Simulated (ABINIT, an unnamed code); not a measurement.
# MgTe (Fm-3m): one start, several treatments of the self-energy

Aim: compare treatments of exchange, screening and correlation for the gap of MgTe (Fm-3m).

Method: LDA and many-body steps on it, plane waves, in ABINIT 10.8.3.

## Step 1: Set-up

It takes space group Fm-3m (No. 225, cubic). Conventional cell: a = 5.945 Å, b = 5.945 Å, c = 5.945 Å, α = 90.00°, β = 90.00°, γ = 90.00°. Mg has 6 Te at 2.97 Å nearest. Nearest to Te lie 6 Mg at 2.97 Å. Farther neighbours and most contacts between anions are not listed.

The cell and positions are those that the Materials Project relaxed with its own functionals (PBE, PBE+U or r2SCAN), kept fixed. This is not the form that MgTe usually takes at ambient conditions. Spin-orbit coupling is left out unless a step names it.

## Step 2: Empty states on the mesh, 4×4×4 mesh, 185 bands

This step: ABINIT 10.8.3; DFT, LDA, plane waves, norm-conserving pseudopotentials.

The sums over transitions need many empty states on a uniform mesh; this step solves for them.

run.abi reads:

```
acell 3*1.0 Angstrom
rprim 
  -0.000000000000 2.972395220000 2.972395220000
  2.972395220000 -0.000000000000 2.972395220000
  2.972395220000 2.972395220000 -0.000000000000
ntypat 2
znucl 12 52
natom 2
typat 1 2
xred 
  0.000000000000 0.000000000000 0.000000000000
  0.500000000000 0.500000000000 0.500000000000
pp_dirpath "pseudos"
pseudos "Mg.upf, Te.upf"
ecut 38
ngkpt 4 4 4
nshiftk 1
shiftk 0 0 0
kptopt 1
chksymbreak 0
iscf -2
irdden 1
istwfk *1
nband 185
nbdbuf 16
tolwfr 1e-09
nstep 60
prtvol 0
indata_prefix "in"
outdata_prefix "out"
tmpdata_prefix "tmp"
```

Run with:

```sh
$ OMP_NUM_THREADS=1 mpirun -n 4 abinit run.abi > log
```

Numbers of over 12 decimals in the logs are rounded to 6 here.

Log:

```text
.Version 10.8.3 of ABINIT. v10.8.2 released Aug 2026.

 Symmetries : space group Fm -3 m (#225); Bravais cF (face-center cubic)
[... echo of the input left out ...]
== DATASET  1 ==================================================================
-   mpi_nproc: 4, omp_nthreads: 1 (-1 if OMP is not activated)

--- !DatasetInfo
iteration_state: {dtset: 1, }
dimensions: {natom: 2, nkpt: 8, mband: 185, nsppol: 1, nspinor: 1, nspden: 1, mpw: 3996, }
cutoff_energies: {ecut:  38.0, pawecutdg:  -1.0, }
[...]
4.16991    4.16991    4.17209    4.17209    4.17209    4.17649    4.23653    4.23653
   4.23653    4.40579    4.43473    4.43473    4.43473    4.63230    4.63650    4.69667
   4.71310
 prteigrs : prtvol=0 or 1, do not print more k-points.

== END DATASET(S) ==============================================================
================================================================================

 -outvars: echo values of variables after computation  --------
            nband         185
             nkpt           8
          spgroup         225
 [... the other variables as echoed above ...]

 Calculation completed.
```

Elapsed: 52 s, on 4 MPI ranks of Intel Xeon Platinum 8488C (Sapphire Rapids), shared host; peak memory 0.43 GiB.

This step gave:

```
gap                                                           : 0.3532 eV
k of the valence top                                          : 0, 0, 0
k of the conduction bottom                                    : 0.5, 0.5, 0
least direct gap                                              : 1.995 eV
k points computed                                             : 8
lowest point of the top converged band, above the valence top : 108.7220 eV
```

On this mesh the gap is 0.353 eV.

The density comes from a self-consistent run that is not shown.

## Step 3: Screening, 4×4×4 mesh, 76 bands, screening to 141.5 eV

The RPA dielectric matrix is built and inverted for each q.

This step: RPA screening on LDA, plane waves, norm-conserving pseudopotentials.

Edit run.abi of step 2 so:

```diff
@@ -20,10 +20,11 @@
 chksymbreak 0
-iscf -2
-irdden 1
 istwfk *1
-nband 185
-nbdbuf 16
-tolwfr 1e-09
-nstep 60
-prtvol 0
+occopt 1
+irdwfk 1
+optdriver 3
+nband 76
+ecuteps 5.2
+inclvkb 2
+awtr 1
+symchi 1
 indata_prefix "in"
```

Log:

```text
.Version 10.8.3 of ABINIT. v10.8.2 released Aug 2026.

 Symmetries : space group Fm -3 m (#225); Bravais cF (face-center cubic)
[... echo of the input left out ...]
== DATASET  1 ==================================================================
-   mpi_nproc: 4, omp_nthreads: 1 (-1 if OMP is not activated)

--- !DatasetInfo
iteration_state: {dtset: 1, }
dimensions: {natom: 2, nkpt: 8, mband: 76, nsppol: 1, nspinor: 1, nspden: 1, mpw: 3996, }
cutoff_energies: {ecut:  38.0, pawecutdg:  -1.0, }
electrons: {nelect:   2.60000000E+01, charge:   0.00000000E+00, occopt:   1.00000000E+00, tsmear:   1.00000000E-02, }

 SCREENING: Calculation of the susceptibility and dielectric matrices

 Based on a program developped by R.W. Godby, V. Olevano, G. Onida, and L. Reining.
 Incorporated in ABINIT by V. Olevano, G.-M. Rignanese, and M. Torrent.
.Using double precision arithmetic ; gwpc =  8

[... cell and pseudopotentials left out ...]
--------------------------------------------------------------------------------

 ==== K-mesh for the wavefunctions ====
 Number of points in the irreducible wedge :     8
[... list of points left out ...]
 Together with 48 symmetry operations and time-reversal symmetry
 yields    64 points in the full Brillouin Zone.

 ==== Q-mesh for the screening function ====
 Number of points in the irreducible wedge :     8
[... list of points left out ...]
 Together with 48 symmetry operations and time-reversal symmetry
 yields    64 points in the full Brillouin Zone.

 setmesh: FFT mesh size selected  =    30x   30x   30
          total number of points  =        27000

 vcoul_init : cutoff-mode = AUXILIARY_FUNCTION
 q-points for optical limit:   1
     1)      0.000010    0.000020    0.000030

- screening: taking advantage of time-reversal symmetry
- Maximum band index for partially occupied states nbvw = 13
- Remaining bands to be divided among processors   nbcw = 63
- Number of bands treated by each node ~15

 Number of electrons calculated from density =   26.0000; Expected =   26.0000
 average of density, n =  0.073355
 r_s =    1.4819
 omega_plasma =   26.1258 [eV]

 calculating chi0 at frequencies [eV] :
  1    0.000000E+00    0.000000E+00
  2    0.000000E+00    2.612577E+01

--------------------------------------------------------------------------------
  q-point number  1        q = ( 0.000000, 0.000000, 0.000000) [r.l.u.]
--------------------------------------------------------------------------------
[... chi0 elements left out ...]
 For q-point:  0.000010 0.000020 0.000030
  dielectric constant =  13.7842
  dielectric constant without local fields =  15.7435

  Average fulfillment of the sum rule on Im[epsilon] for q-point    1 :     55.03  [%]
[... wings left out ...]
  q-point number  2        q = ( 0.250000, 0.000000, 0.000000) [r.l.u.]
--------------------------------------------------------------------------------
[... chi0 elements left out ...]
  Average fulfillment of the sum rule on Im[epsilon] for q-point    2 :     69.98  [%]

 [... 6 further q-points ...]
```

Wall time 19 s (4 MPI ranks); peak memory 0.84 GiB.

This step gave:

| Quantity | Value |
| --- | --- |
| ε∞ with local fields, on this mesh, along the program's q direction | 13.78 |
| the same without local fields | 15.74 |
| plasma frequency | 26.13 eV |
| plane waves in the screening matrix | 181 |

Local fields lower ε∞ by 12 %. On a Γ-centred mesh this coarse the value itself is usually too large, while a short band sum pulls it down.

## Step 4: G0W0, Godby-Needs plasmon pole

The self-energy is evaluated for the states that the input lists, and the levels follow from it, in one-shot runs by the linearised quasiparticle equation.

This step: G0W0 on LDA, plane waves, norm-conserving pseudopotentials.

Edit run.abi of step 3 so:

```diff
@@ -23,8 +23,17 @@
 irdwfk 1
-optdriver 3
+optdriver 4
 nband 76
+gwcalctyp 0
+ecutsigx 38
+symsigma 1
+nkptgw 2
+kptgw 
+  0.0000000000 0.0000000000 0.0000000000
+  0.5000000000 0.5000000000 0.0000000000
+bdgw 
+  11 17
+  12 15
 ecuteps 5.2
-inclvkb 2
-awtr 1
-symchi 1
+irdscr 1
+ppmodel 1
 indata_prefix "in"
```

Log:

```text
.Version 10.8.3 of ABINIT. v10.8.2 released Aug 2026.

 Symmetries : space group Fm -3 m (#225); Bravais cF (face-center cubic)
[... echo of the input left out ...]
== DATASET  1 ==================================================================
-   mpi_nproc: 4, omp_nthreads: 1 (-1 if OMP is not activated)

--- !DatasetInfo
iteration_state: {dtset: 1, }
dimensions: {natom: 2, nkpt: 8, mband: 76, nsppol: 1, nspinor: 1, nspden: 1, mpw: 3996, }
cutoff_energies: {ecut:  38.0, pawecutdg:  -1.0, }
electrons: {nelect:   2.60000000E+01, charge:   0.00000000E+00, occopt:   1.00000000E+00, tsmear:   1.00000000E-02, }

 SIGMA: Calculation of the GW corrections

 Based on a program developped by R.W. Godby, V. Olevano, G. Onida, and L. Reining.
 Incorporated in ABINIT by V. Olevano, G.-M. Rignanese, and M. Torrent.
.Using double precision arithmetic ; gwpc =  8

[... cell and pseudopotentials left out ...]
--------------------------------------------------------------------------------

 ==== K-mesh for the wavefunctions ====
 Number of points in the irreducible wedge :     8
[... list of points left out ...]
 Together with 48 symmetry operations and time-reversal symmetry
 yields    64 points in the full Brillouin Zone.

 ==== Q-mesh for screening function ====
 Number of points in the irreducible wedge :     8
[... list of points left out ...]
 Together with 48 symmetry operations and time-reversal symmetry
 yields    64 points in the full Brillouin Zone.

 vcoul_init : cutoff-mode = AUXILIARY_FUNCTION
 q-points for optical limit:   1
     1)      0.000010    0.000020    0.000030
 setmesh: FFT mesh size selected  =    45x   45x   45
          total number of points  =        91125

 Number of electrons calculated from density =   26.0000; Expected =   26.0000
 average of density, n =  0.073355
 r_s =    1.4819
 omega_plasma =   26.1258 [eV]

 === KS Band Gaps ===
  >>>> For spin  1
   Minimum direct gap =   1.9950 [eV], located at k-point      :   0.0000  0.0000  0.0000
   Fundamental gap    =   0.3532 [eV], Top of valence bands at :   0.0000  0.0000  0.0000
                                       Bottom of conduction at :   0.5000  0.5000  0.0000
 SIGMA fundamental parameters:
 PLASMON POLE MODEL  1
 number of plane-waves for SigmaX                 3839
 number of plane-waves for SigmaC and W            181
 number of plane-waves for wavefunctions          3839
 number of bands                                    76
 number of independent spin polarizations            1
 number of spinorial components                      1
 number of k-points in IBZ                           8
 number of q-points in IBZ                           8
 number of symmetry operations                      48
 number of k-points in BZ                           64
 number of q-points in BZ                           64
 number of frequencies for dSigma/dE                 9
 frequency step for dSigma/dE [eV]                0.25
 number of omega for Sigma on real axis              0
 max omega for Sigma on real axis  [eV]           0.00
 zcut for avoiding poles [eV]                     0.10

 EPSILON^-1 parameters (SCR file):
 dimension of the eps^-1 matrix on file            181
 dimension of the eps^-1 matrix used               181
 number of plane-waves for wavefunctions          3839
 number of bands                                    76
 number of q-points in IBZ                           8
 number of frequencies                               2
 number of real frequencies                          1
 number of imag frequencies                          1

 matrix elements of self-energy operator (all in [eV])

 Perturbative Calculation

--- !SelfEnergy_ee
iteration_state: {dtset: 1, }
kpoint     : [   0.000,    0.000,    0.000, ]
spin       : 1
KS_gap     :    1.995
QP_gap     :    3.387
Delta_QP_KS:    1.392
data: !SigmaeeData |
     Band     E0 <VxcDFT>   SigX SigC(E0)      Z dSigC/dE  Sig(E)    E-E0       E
       11   4.107 -12.396 -15.095   1.641   0.791  -0.265 -13.232  -0.836   3.271
       12   4.107 -12.396 -15.095   1.641   0.791  -0.265 -13.232  -0.836   3.271
       13   4.107 -12.396 -15.095   1.641   0.791  -0.265 -13.232  -0.836   3.271
       14   6.102 -11.658  -7.337  -3.628   0.803  -0.246 -11.102   0.557   6.658
       15  10.177  -8.840  -3.933  -4.227   0.799  -0.252  -8.297   0.543  10.721
       16  10.177  -8.840  -3.933  -4.227   0.799  -0.252  -8.297   0.543  10.721
       17  10.177  -8.840  -3.933  -4.227   0.799  -0.252  -8.297   0.543  10.721

--- !SelfEnergy_ee
iteration_state: {dtset: 1, }
kpoint     : [   0.500,    0.500,    0.000, ]
spin       : 1
KS_gap     :    2.160
QP_gap     :    3.521
Delta_QP_KS:    1.361
data: !SigmaeeData |
     Band     E0 <VxcDFT>   SigX SigC(E0)      Z dSigC/dE  Sig(E)    E-E0       E
       12   2.300 -11.354 -14.423   1.988   0.781  -0.281 -12.198  -0.844   1.456
       13   2.300 -11.354 -14.423   1.988   0.781  -0.281 -12.198  -0.844   1.456
       14   4.460 -10.109  -6.236  -3.227   0.801  -0.249  -9.592   0.517   4.977
       15   7.221  -8.214  -3.962  -3.771   0.808  -0.238  -7.826   0.388   7.610

== END DATASET(S) ==============================================================
================================================================================

 -outvars: echo values of variables after computation  --------
           etotal      0.0000000000E+00
            nband          76
             nkpt           8
          spgroup         225
 [... the other variables as echoed above ...]

 Calculation completed.
```

Wall time 6.7 s (4 MPI ranks); peak memory 0.83 GiB; 25 s of CPU time.

This step gave:

```
G0W0 gap on the points computed              : 1.706 eV
starting gap on the mesh                     : 0.3532 eV
k of the valence top                         : 0, 0, 0
k of the conduction bottom                   : 0.5, 0.5, 0
Z at the valence top                         : 0.791
Z at the conduction bottom                   : 0.801
least direct G0W0 gap on the computed points : 3.387 eV
```

The gap on the mesh goes from 0.35 eV to 1.71 eV, a correction of +1.35 eV.

## Step 5: G0W0, Engel-Farid plasmon pole

Edit run.abi of step 4 so:

```diff
@@ -37,3 +37,3 @@
 irdscr 1
-ppmodel 1
+ppmodel 4
 indata_prefix "in"
```

Log:

```text
.Version 10.8.3 of ABINIT. v10.8.2 released Aug 2026.

 Symmetries : space group Fm -3 m (#225); Bravais cF (face-center cubic)
[... echo of the input left out ...]
== DATASET  1 ==================================================================
-   mpi_nproc: 4, omp_nthreads: 1 (-1 if OMP is not activated)

--- !DatasetInfo
iteration_state: {dtset: 1, }
dimensions: {natom: 2, nkpt: 8, mband: 76, nsppol: 1, nspinor: 1, nspden: 1, mpw: 3996, }
cutoff_energies: {ecut:  38.0, pawecutdg:  -1.0, }
electrons: {nelect:   2.60000000E+01, charge:   0.00000000E+00, occopt:   1.00000000E+00, tsmear:   1.00000000E-02, }

 SIGMA: Calculation of the GW corrections

 Based on a program developped by R.W. Godby, V. Olevano, G. Onida, and L. Reining.
 Incorporated in ABINIT by V. Olevano, G.-M. Rignanese, and M. Torrent.
.Using double precision arithmetic ; gwpc =  8

[... cell and pseudopotentials left out ...]
--------------------------------------------------------------------------------

 ==== K-mesh for the wavefunctions ====
 Number of points in the irreducible wedge :     8
[... list of points left out ...]
 Together with 48 symmetry operations and time-reversal symmetry
 yields    64 points in the full Brillouin Zone.

 ==== Q-mesh for screening function ====
 Number of points in the irreducible wedge :     8
[... list of points left out ...]
 Together with 48 symmetry operations and time-reversal symmetry
 yields    64 points in the full Brillouin Zone.

 vcoul_init : cutoff-mode = AUXILIARY_FUNCTION
 q-points for optical limit:   1
     1)      0.000010    0.000020    0.000030
 setmesh: FFT mesh size selected  =    45x   45x   45
          total number of points  =        91125

 Number of electrons calculated from density =   26.0000; Expected =   26.0000
[...]
number of omega for Sigma on real axis              0
 max omega for Sigma on real axis  [eV]           0.00
 zcut for avoiding poles [eV]                     0.10

 EPSILON^-1 parameters (SCR file):
 dimension of the eps^-1 matrix on file            181
 dimension of the eps^-1 matrix used               181
 number of plane-waves for wavefunctions          3839
 number of bands                                    76
 number of q-points in IBZ                           8
 number of frequencies                               2
 number of real frequencies                          1
 number of imag frequencies                          1

 matrix elements of self-energy operator (all in [eV])

 Perturbative Calculation

--- !SelfEnergy_ee
iteration_state: {dtset: 1, }
kpoint     : [   0.000,    0.000,    0.000, ]
spin       : 1
KS_gap     :    1.995
QP_gap     :    3.315
Delta_QP_KS:    1.320
data: !SigmaeeData |
     Band     E0 <VxcDFT>   SigX SigC(E0)      Z dSigC/dE  Sig(E)    E-E0       E
       11   4.107 -12.396 -15.095   1.526   0.798  -0.253 -13.332  -0.936   3.171
       12   4.107 -12.396 -15.095   1.526   0.798  -0.253 -13.332  -0.936   3.171
       13   4.107 -12.396 -15.095   1.526   0.798  -0.253 -13.332  -0.936   3.171
[...]
--- !SelfEnergy_ee
iteration_state: {dtset: 1, }
kpoint     : [   0.500,    0.500,    0.000, ]
spin       : 1
KS_gap     :    2.160
QP_gap     :    3.503
Delta_QP_KS:    1.343
data: !SigmaeeData |
     Band     E0 <VxcDFT>   SigX SigC(E0)      Z dSigC/dE  Sig(E)    E-E0       E
[...]
14   4.460 -10.109  -6.236  -3.400   0.810  -0.235  -9.726   0.383   4.843
       15   7.221  -8.214  -3.962  -3.906   0.816  -0.225  -7.931   0.283   7.505

== END DATASET(S) ==============================================================
================================================================================

 -outvars: echo values of variables after computation  --------
           etotal      0.0000000000E+00
            nband          76
             nkpt           8
          spgroup         225
 [... the other variables as echoed above ...]

 Calculation completed.
```

The job ended after 5.3 s (4 MPI ranks; peak memory 0.69 GiB; 19 s of CPU time).

Numbers from this step:

```
G0W0 gap on the points computed              : 1.672 eV
starting gap on the mesh                     : 0.3532 eV
k of the valence top                         : 0, 0, 0
k of the conduction bottom                   : 0.5, 0.5, 0
Z at the valence top                         : 0.798
Z at the conduction bottom                   : 0.81
least direct G0W0 gap on the computed points : 3.315 eV
```

Against G0W0 in ABINIT (4×4×4 mesh, 76 bands, screening to 141.5 eV, Godby-Needs plasmon pole), the gap moves by −0.034 eV.

## Step 6: G0W0, von der Linden-Horsch plasmon pole

Edit run.abi of step 5 so:

```diff
@@ -37,3 +37,3 @@
 irdscr 1
-ppmodel 4
+ppmodel 3
 indata_prefix "in"
```

Log:

```text
.Version 10.8.3 of ABINIT. v10.8.2 released Aug 2026.

 Symmetries : space group Fm -3 m (#225); Bravais cF (face-center cubic)
[... echo of the input left out ...]
== DATASET  1 ==================================================================
-   mpi_nproc: 4, omp_nthreads: 1 (-1 if OMP is not activated)

--- !DatasetInfo
iteration_state: {dtset: 1, }
dimensions: {natom: 2, nkpt: 8, mband: 76, nsppol: 1, nspinor: 1, nspden: 1, mpw: 3996, }
cutoff_energies: {ecut:  38.0, pawecutdg:  -1.0, }
[...]
Band     E0 <VxcDFT>   SigX SigC(E0)      Z dSigC/dE  Sig(E)    E-E0       E
[...]
14   4.460 -10.109  -6.236  -3.731   0.867  -0.153  -9.986   0.123   4.583
       15   7.221  -8.214  -3.962  -4.276   0.873  -0.145  -8.235  -0.021   7.200

== END DATASET(S) ==============================================================
================================================================================

 -outvars: echo values of variables after computation  --------
           etotal      0.0000000000E+00
            nband          76
             nkpt           8
          spgroup         225
 [... the other variables as echoed above ...]

 Calculation completed.
```

Elapsed: 5.2 s, on 4 MPI ranks; peak memory 0.73 GiB.

This step gave:

```yaml
g0w0_gap_on_the_points_computed: 1.692 eV
starting_gap_on_the_mesh: 0.3532 eV
k_of_the_valence_top: 0, 0, 0
k_of_the_conduction_bottom: 0.5, 0.5, 0
least_direct_g0w0_gap_on_the_computed_points: 3.445 eV
```

Against G0W0 in ABINIT (4×4×4 mesh, 76 bands, screening to 141.5 eV, Godby-Needs plasmon pole), the gap moves by −0.014 eV.

[end of part 1 of 2]

[Paths, hosts, dates, memory and timing lines, banners, echoed tables and standing remarks are left out of the program output.]

[Logs are printed without paths, hosts, clocks, repeated set-up lines and the standing remarks that a program may print on its own settings, such as how far it seeks lower states.]

[Runs of the session that timed out or met a known fault of the program may be left out.]

[Hosts, paths, dates, database ids (printed as entryN), source tags and the programs' standing remarks are cut or masked in the printed files.]

[G0W0 gaps are taken among the corrected bands and points alone; a level outside them can change the order at an edge.]

[Where the unnamed code stands beside ABINIT at settings called matched, ABINIT's density can come from a denser mesh and the files from another edition; pairs whose starting gaps differed by over 0.03 eV were left out, so agreement reads better than it is.]
